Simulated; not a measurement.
**Charge state 0 of N_i (6-fold void) in GaN (P6_3mc)**

How does the lattice of GaN (P6_3mc) respond to N_i (6-fold void) at charge 0, and which states lie at the filling edge? The model is a cell of 72 host atoms with 1 N put in.

Main program and level: unnamed code; plane-wave PAW DFT, r2SCAN and HSE06; relaxation and single points of a defect supercell.

## Step 1: The starting structure

The cell holds 73 atoms: 36 Ga and 37 N. Its edges and angles: a = 9.550 Å, b = 9.550 Å, c = 10.368 Å, α = 90.0°, β = 90.0°, γ = 120.0°. It derives from GaN (space group P6_3mc). Nearest the centre at fractional (0.721, 0.776, 0.344): N73 at 0.00 Å, N43 at 1.87 Å, Ga41 at 1.87 Å, N67 at 1.87 Å, Ga65 at 1.87 Å, Ga66 at 1.87 Å, N68 at 1.87 Å, N35 at 2.91 Å.

Structure file:

```xyz
73
Lattice="9.5498 0.0000 0.0000 -4.7749 8.2704 0.0000 0.0000 0.0000 10.3677" Properties=species:S:1:pos:R:3 pbc="T T T"
Ga    1.5916    0.9189    2.5873
Ga    0.0000    1.8378    5.1792
N     1.5916    0.9189    4.5405
N     0.0000    1.8378    1.9486
Ga    1.5916    0.9189    7.7711
Ga    0.0000    1.8378   10.3630
N     1.5916    0.9189    9.7243
N     0.0000    1.8378    7.1324
Ga    0.0000    3.6757    2.5873
Ga   -1.5917    4.5947    5.1792
N     0.0000    3.6757    4.5405
N    -1.5917    4.5947    1.9486
Ga    0.0000    3.6757    7.7711
Ga   -1.5917    4.5947   10.3630
N     0.0000    3.6757    9.7243
N    -1.5917    4.5947    7.1324
Ga   -1.5917    6.4325    2.5873
Ga   -3.1833    7.3515    5.1792
N    -1.5917    6.4325    4.5405
N    -3.1833    7.3515    1.9486
Ga   -1.5917    6.4325    7.7711
Ga   -3.1833    7.3515   10.3630
N    -1.5917    6.4325    9.7243
N    -3.1833    7.3515    7.1324
Ga    4.7750    0.9189    2.5873
Ga    3.1832    1.8378    5.1792
N     4.7750    0.9189    4.5405
N     3.1832    1.8378    1.9486
Ga    4.7750    0.9189    7.7711
Ga    3.1832    1.8378   10.3630
N     4.7750    0.9189    9.7243
N     3.1832    1.8378    7.1324
Ga    3.1833    3.6757    2.5873
Ga    1.5916    4.5947    5.1792
N     3.1833    3.6757    4.5405
N     1.5916    4.5947    1.9486
Ga    3.1833    3.6757    7.7711
Ga    1.5916    4.5947   10.3630
N     3.1833    3.6757    9.7243
N     1.5916    4.5947    7.1324
Ga    1.5917    6.4325    2.5873
Ga    0.0000    7.3515    5.1792
N     1.5917    6.4325    4.5405
N     0.0000    7.3515    1.9486
Ga    1.5917    6.4325    7.7711
Ga    0.0000    7.3515   10.3630
N     1.5917    6.4325    9.7243
N     0.0000    7.3515    7.1324
Ga    7.9582    0.9189    2.5873
Ga    6.3666    1.8378    5.1792
N     7.9582    0.9189    4.5405
N     6.3666    1.8378    1.9486
Ga    7.9582    0.9189    7.7711
Ga    6.3666    1.8378   10.3630
N     7.9582    0.9189    9.7243
N     6.3666    1.8378    7.1324
Ga    6.3666    3.6757    2.5873
Ga    4.7749    4.5947    5.1792
N     6.3666    3.6757    4.5405
N     4.7749    4.5947    1.9486
Ga    6.3666    3.6757    7.7711
Ga    4.7749    4.5947   10.3630
N     6.3666    3.6757    9.7243
N     4.7749    4.5947    7.1324
Ga    4.7749    6.4325    2.5873
Ga    3.1833    7.3515    5.1792
N     4.7749    6.4325    4.5405
N     3.1833    7.3515    1.9486
Ga    4.7749    6.4325    7.7711
Ga    3.1833    7.3515   10.3630
N     4.7749    6.4325    9.7243
N     3.1833    7.3515    7.1324
N     3.1833    6.4138    3.5639
```

The host's dielectric constants go in as inputs: (5.83, 5.83, 6.02) for the electrons alone, (10.10, 10.10, 11.19) with the ions, computed on the host (DFPT, PBEsol).

The cell's shortest repeat is 9.5 Å.

The run is spin-polarised, with the moment locked to 1 μB.

## Step 2: Geometry, r2SCAN

Random displacements of about 0.05 Å break the site symmetry at the start, so that the relaxation can reach a distorted minimum if there is one. Forces are taken at one point at (¼, ¼, ¼). The electron count is odd, so at least one spin is unpaired; this run locks the moment at 1 μB.

q0_M1.relax/input.yaml

```yaml
crystal:
  lattice:
    - [3.18327261, 0.0, 0.0]
    - [-1.5916363, 2.75679494, 0.0]
    - [0.0, 0.0, 5.18383173]
  atoms:
    - { symbol: Ga, position: [0.666667, 0.333333, 0.499106] }
    - { symbol: Ga, position: [0.333333, 0.666667, 0.999106] }
    - { symbol: "N", position: [0.666667, 0.333333, 0.875894] }
    - { symbol: "N", position: [0.333333, 0.666667, 0.375894] }
  supercell: [3, 3, 2]
  defects:
    - { interstitial: { symbol: "N", position: [0.72109, 0.775513, 0.34375] } }
basis:
  ecutwfc: 500
  xc_grid: 2
hamiltonian:
  xc: r2scan
  pseudopotentials: { kind: paw, paw: { folder: soft_1 } }
kpoints:
  mp_grid: { grid: [1, 1, 1], shift: [0.25, 0.25, 0.25] }
magnetization:
  spin_polarized: true
  initial_magnetization: 1
  spin_locking: { lock_magnetization: hard }
scf:
  occupations: { method: fixed }
  max_iter: 100
output:
  forces: true
  charged_corrections:
    epsilon: [5.83, 5.83, 6.02]
    static_epsilon: [10.1, 10.1, 11.19]
    defect_position: [0.72109, 0.775513, 0.34375]
relax:
  f_tol: 0.02
  max_steps: 60
  random_displacement: { amplitude: 0.05, seed: 4264 }
checkpoint:
  write: "../q0_M1.relax.run"
  compress: false
  write_wavefunctions: true
  write_every: 100000
```

On the command line:

```sh
$ dft run input.yaml --threads 32 --pin off --max-ram 84787MiB --backend cuda --events-out ev --progress --plain --runs-dir out --max-vram 78GiB
```

Numbers of over 12 decimals in the logs are rounded to 6 here.

The program printed:

```text
[... repeated set-up lines and file paths are left out, and long positions are rounded to six places ...]
Warning: This run holds its total moment fixed (magnetization.spin_locking.lock_magnetization: hard) and mixes its density by anderson or broyden (scf.mixing.algorithm, typed or taken by auto). [...]
Engine: dft, aarch64-unknown-linux-gnu
Pseudopotentials: kind: paw
Pseudopotential: Ga, paw, valence charge 13, recommended cutoff 500 eV (meta_gga), soft_1/Ga.paw
Pseudopotential: N, paw, valence charge 5, recommended cutoff 500 eV (meta_gga), soft_1/N.paw
Functional definition: r2SCAN
  parameter k0 = 0.174
  parameter k1 = 0.065
  parameter a1 = 4.9479
  exchange = r2scan_x(k0 = k0, k1 = k1, a1 = a1)
  correlation = r2scan_c
[...]
Crystal: 73 atoms, lattice volume = 818.845 Å³
Basis set: ecut = 500 eV, 20899 PW (Γ), exchange–correlation on 144×144×160 points (8 copies of the dense FFT grid, shifted against one another)
Bands: 400, of which v1, the nominal top of the filled ones, is band 327 counted from 1 (326 counted from 0)
Symmetry: 1 space group operations
k-points: 1
Non-local potential: Ga, projectors of the file, l = 0: 2, l = 1: 2, l = 2: 3, l = 3: 1
Non-local potential: N, projectors of the file, l = 0: 2, l = 1: 2, l = 2: 1
PAW form: soft (Blöchl's): semilocal exchange-correlation on the pseudo side does not see the compensation charge
PAW frozen core: Ga, regenerated for the run's functional (the file was generated under x = pbe(κ = 0.804, μ = 0.219515), c = pbe(β = 0.066725))
PAW frozen core: N, regenerated for the run's functional (the file was generated under x = pbe(κ = 0.804, μ = 0.219515), c = pbe(β = 0.066725))
PAW one-centre angular grid: Ga, 590 points (default); XC on 160 Gauss nodes
PAW one-centre angular grid: N, 302 points (default); XC on 160 Gauss nodes
Initial density: superposition of atomic densities (chi_scale 0.1, normalization cell, long waves kept (reshape's long-wave potential 0.23 eV rms))
Starting moments: Σ|m| = 1 μB on 73 of 73 sites
Initial wavefunctions: pseudopotential atomic-orbital guess
[...]
Functional: x = r2scan, c = r2scan; τ floored in thin density (d = 2e-4 eV/Å³)
SCF iter   1: F=—  HF=-150742.219878 eV  |Δ(HF+E_count)|=         —  Δρ=5.96e-2 (↑5.78e-2 ↓5.96e-2)  dr2=8.99e1  dr2_τ=2.59e0  dr2_m=2.51e-1  M=1.000 μB ∫|m|=1.050 μB  Hψ=2108
preconditioner: auto → Resta (q_TF=auto, 2.627 Å⁻¹)  ε∞=4.4  [insulator: Δε(μ)=0.344 eV  Ē_g=17.864 eV  n_scr=236 (ndim 8)  ℏωp=33.2 eV  f_vac=0.000  ε∞_Penn≈4.4]
spin=Collinear: Resta preconditioning applied to the charge; magnetization (m = ρ↑ − ρ↓) channel mixes plain (no charge-response kernel on spin).
SCF iter   2: F=—  HF=-150727.840071 eV  |Δ(HF+E_count)|=    1.44e1  Δρ=3.76e-2 (↑3.76e-2 ↓3.71e-2)  dr2=3.23e1  dr2_τ=1.35e-1  dr2_m=1.09e-2  M=1.000 μB ∫|m|=1.182 μB  Hψ=1533  κ⁻¹=1.0e0(r=1)
[...]
SCF iter  12: F=-150725.262944 eV  HF=-150725.262943 eV  |Δ(HF+E_count)|=   2.09e-5  Δρ=2.19e-5 (↑2.09e-5 ↓2.19e-5)  dr2=7.57e-6  dr2_τ=4.72e-8  dr2_m=4.48e-8  M=1.000 μB ∫|m|=1.169 μB  Hψ=2114
SCF 1 converged in 12 iterations: F = -150725.262944 eV  dr2 = 7.57e-6
  greatest PAW one-centre occupation: 0.995 electrons in one spin orbital (limit 2), on the Ga atom at site 65 (counted from 0), in its partial waves of l = 2
relax step   1: F+E_penalty+E_count = -150725.26294394 eV  Δ(F+E_penalty+E_count) = +0.000e0 eV  max|allowed force component| = 4.889e0 eV/Å  Δτ_max = 0.0000 Å  (12 SCF iters, dr2 threshold 1.00e-5 eV, accepted)
[... the SCF cycles and remarks between the steps are left out from here to the last step ...]
relax step   2: F+E_penalty+E_count = -150727.80737501 eV  Δ(F+E_penalty+E_count) = -2.544e0 eV  max|allowed force component| = 2.619e0 eV/Å  Δτ_max = 0.1482 Å  (8 SCF iters, dr2 threshold 1.00e-4 eV, accepted)
relax step   7: F+E_penalty+E_count = -150731.29769039 eV  Δ(F+E_penalty+E_count) = -4.303e-1 eV  max|allowed force component| = 6.923e-1 eV/Å  Δτ_max = 0.1915 Å  (8 SCF iters, dr2 threshold 1.00e-4 eV, accepted)
relax step  12: F+E_penalty+E_count = -150731.51372813 eV  Δ(F+E_penalty+E_count) = -4.266e-2 eV  max|allowed force component| = 4.528e-1 eV/Å  Δτ_max = 0.0565 Å  (15 SCF iters, accepted)
relax step  17: F+E_penalty+E_count = -150731.53411582 eV  Δ(F+E_penalty+E_count) = -2.767e-4 eV  max|allowed force component| = 4.373e-2 eV/Å  Δτ_max = 0.0087 Å  (11 SCF iters, accepted)
relax step  22: F+E_penalty+E_count = -150731.53663640 eV  Δ(F+E_penalty+E_count) = -3.750e-4 eV  max|allowed force component| = 2.965e-2 eV/Å  Δτ_max = 0.0172 Å  (11 SCF iters, dr2 threshold 5.27e-7 eV, accepted)
[...]
SCF 25 converged in 7 iterations: F = -150731.537333 eV  dr2 = 2.36e-6
[...]
SCF iter  11: F=-150731.537458 eV  HF=-150731.537458 eV  |Δ(HF+E_count)|=   2.00e-8  Δρ=5.12e-7 (↑2.76e-7 ↓5.12e-7)  dr2=3.21e-9  dr2_τ=4.70e-11  dr2_m=3.33e-10  M=1.000 μB ∫|m|=1.153 μB  Hψ=2115
SCF 27 converged in 11 iterations: F = -150731.537458 eV  dr2 = 3.21e-9
relax step  27: F+E_penalty+E_count = -150731.53745845 eV  Δ(F+E_penalty+E_count) = -1.255e-4 eV  max|allowed force component| = 9.756e-3 eV/Å  Δτ_max = 0.0046 Å  (11 SCF iters, accepted)
[...]
NSCF: frozen V_eff on 1 k-points
the band table was solved once a step of the walk had ended and its energy, with any forces and stress, was formed, with the checks that follow a solve (3684 applications of the Hamiltonian). They found nothing against the state; [...]
[...]
iter 1 solved again at ethr=1.00e-12 eV; its pass at ethr=3.10e-3 eV (dr2=3.94e-9 eV) is discarded
SCF iter   1: F=—  HF=-150731.537458 eV  |Δ(HF+E_count)|=         —  Δρ=5.11e-7 (↑2.76e-7 ↓5.11e-7)  dr2=3.19e-9  dr2_τ=4.63e-11  dr2_m=3.31e-10  M=1.000 μB ∫|m|=1.153 μB  Hψ=2871
[...]
SCF iter   2: F=-150731.537458 eV  HF=-150731.537458 eV  |Δ(HF+E_count)|=   1.98e-9  Δρ=4.26e-7 (↑2.46e-7 ↓4.26e-7)  dr2=2.32e-9  dr2_τ=1.28e-11  dr2_m=1.05e-10  M=1.000 μB ∫|m|=1.153 μB  Hψ=1461
SCF 28 converged in 2 iterations: F = -150731.537458 eV  dr2 = 2.32e-9
[...]
NSCF: frozen V_eff on 1 k-points
the band table was solved once a step of the walk had ended and its energy, with any forces and stress, was formed, with the checks that follow a solve (2862 applications of the Hamiltonian). They found nothing against the state; [...]
SCF converged after 2 iterations
Stability not checked: this state was not tested for a lower state beside it, because the mixer in use, unlike msr1, does not test its closes by its own steps (another_mixer; see scf.mixing.algorithm and scf.lower_state_search)
Magnetization: 1.0000 μB (327.0000 up, 326.0000 down)
Absolute magnetization: 1.1566 μB (∫|ρ↑−ρ↓|, with the PAW one-centre terms)
Spin contamination: 0.0065 ħ² per cell (⟨S²⟩ above its minimum at these occupations)
Per-site moments (μB) at R_I (Å): [(1.6398463198767138e-5, 0.801055), (0.000961317, 0.790433), (-0.000344239, 0.801742), [... 6 left out ...]
Free energy (F): -150731.537458 eV
Harris-Foulkes:  -150731.537458 eV  (|F-HF|=2.62e-10)
Internal energy: -150731.537458 eV  (E = F + TS)
E sigma→0 (E₀):  -150731.537458 eV
Fermi energy:    10.956149 (↑ 10.716821, ↓ 10.956149) eV
--- Per-component energies (eV) ---
  E_band       = -479.632642
  E_kinetic    = 8804.928710
  E_local      = -51057.519191  (includes V_loc(G=0)·N_el)
  E_nonlocal   = -1871.627034
  E_hartree    = 32398.216115
  E_xc         = -4235.420269
  E_vxc        = -5132.184734  (∫ρ·V_xc dr)
  E_paw        = -77222.892763  (= ΣΔE_a)
  E_vpaw       = -16299.632680  (= ΣTr[D̂ρ^β])
  E_aug_tail   = 0.000911  (compensation charges beyond the density's cutoff)
  E_vtau       = 279.969482  (kinetic-family band-sum trace: ∫τ·v_τ [+ j·A + Jᵃ·Aᵃ] dr)
  E_ewald      = -57522.619687
  E_core_change = -24.604250  (= ΣΔE_core)
  E_smearing   = -0.000000  (= −TS)
  E_closure    = -0.000000  (closes the sum)
  Σ components = -150731.537458   (vs F -150731.537458, Δ=0.00e0)
--- Forces (eV/Å), atoms counted from 1 ---
  atom   1  Ga     0.00256809    -0.00077502    -0.00312339
  atom   2  Ga     0.00280043     0.00294295    -0.00259797
  [... 4 atoms left out ...]
  [... 67 more lines of this table ...]
  max |Σ_I F_I| component: 2.07e-3 eV/Å
--- Band table (eV) ---
  k-point 0 ↑: bands = ["-10.3637", "-7.0725", "-6.8844", "-6.8414", "-6.7741", "-6.6341", "-6.6068", "-6.4710", "-6.4586", "-6.4463", [... rest cut ...]
  k-point 0 ↓: bands = ["-9.8329", "-7.0656", "-6.8821", "-6.8283", "-6.7698", "-6.6322", "-6.5944", "-6.4667", "-6.4545", "-6.4322", [... rest cut ...]
--- Relaxed structure (27 steps of the walk, 22 accepted, 0 SCFs on fresh bases) ---
  F+E_penalty+E_count = -150731.53745845 eV   max|allowed force component| = 9.756e-3 eV/Å
  atoms:
    - { symbol: Ga, position: [0.225367, 0.111519, 0.248943] }
    - { symbol: Ga, position: [0.114552, 0.222971, 0.498898] }
    [... 4 atoms left out ...]
  [... 67 more lines of this table ...]
```

Elapsed: 31 s, on 1 × NVIDIA GB200 with 32 threads of Arm Neoverse V2, shared host; peak memory 2.4 GiB; 2 min of CPU time.

Step by step (22 of 27):

```
step  energy less that of the first step (eV)  largest force component (eV/Å)
   1                                   0.0000                          4.8891
   2                                  -2.5444                          2.6194
   3                                  -3.7673                          2.0999
   5                                  -4.9153                          2.1867
   6                                  -5.6045                          1.3774
   7                                  -6.0347                          0.6923
   8                                  -6.1489                          0.4861
  10                                  -6.2081                          0.6803
  11                                  -6.1314                          1.5372
  12                                  -6.2508                          0.4528
  13                                  -6.2459                          0.3833
  15                                  -6.2706                          0.0226
  16                                  -6.2709                          0.0362
  17                                  -6.2712                          0.0437
  18                                  -6.2718                          0.0440
  20                                  -6.2501                          0.5517
  21                                  -6.2733                          0.0377
  22                                  -6.2737                          0.0296
  23                                  -6.2733                          0.0573
  25                                  -6.2744                          0.0230
  26                                  -6.2733                          0.0804
  27                                  -6.2745                          0.0098
```

Relaxation steps 11, 13, 20, 23, 26 were tried and not accepted.

The atoms that moved most (Å, from the sites as typed, ahead of the random displacement, the mean shift of all atoms taken out):

```
atom      dx      dy      dz  length
 N73  -1.104   0.251   0.579   1.271
 N43  -0.327  -0.166   0.610   0.711
Ga41   0.064   0.057  -0.261   0.275
Ga66   0.254   0.095  -0.011   0.271
Ga42  -0.210   0.043   0.099   0.236
Ga34  -0.029  -0.187   0.132   0.231
Ga45   0.005  -0.013  -0.178   0.178
 N68   0.100   0.043  -0.132   0.171
```

The largest force component ends at 0.0098 eV/Å, within the tolerance of 0.02 eV/Å. The energy fell by 6.27 eV, counted from the randomly displaced start.

Neighbours of N73 at the end:

| atom | distance (Å) |
| --- | --- |
| N43 | 1.356 |
| Ga66 | 1.873 |
| Ga41 | 1.874 |
| Ga34 | 2.593 |
| Ga42 | 2.658 |
| N68 | 2.719 |
| N51 | 2.847 |
| N67 | 2.849 |

Among the atoms that came to bonding distance: N43–N73 1.36 Å (from 1.87).

(Continued in part 2 of 2.)

[Logs are printed without paths, hosts, clocks, repeated set-up lines and the standing remarks that a program may print on its own settings, such as how far it seeks lower states.]

[Hosts, paths, dates, database ids (printed as entryN), source tags and the programs' standing remarks are cut or masked in the printed files.]

[A defect's name tells the site on which it was built; relaxed atoms can leave that site.]

[For some hosts the program warned that the k-mesh of the response run may be too coarse for force constants and the static dielectric constant; such warnings are not shown here.]
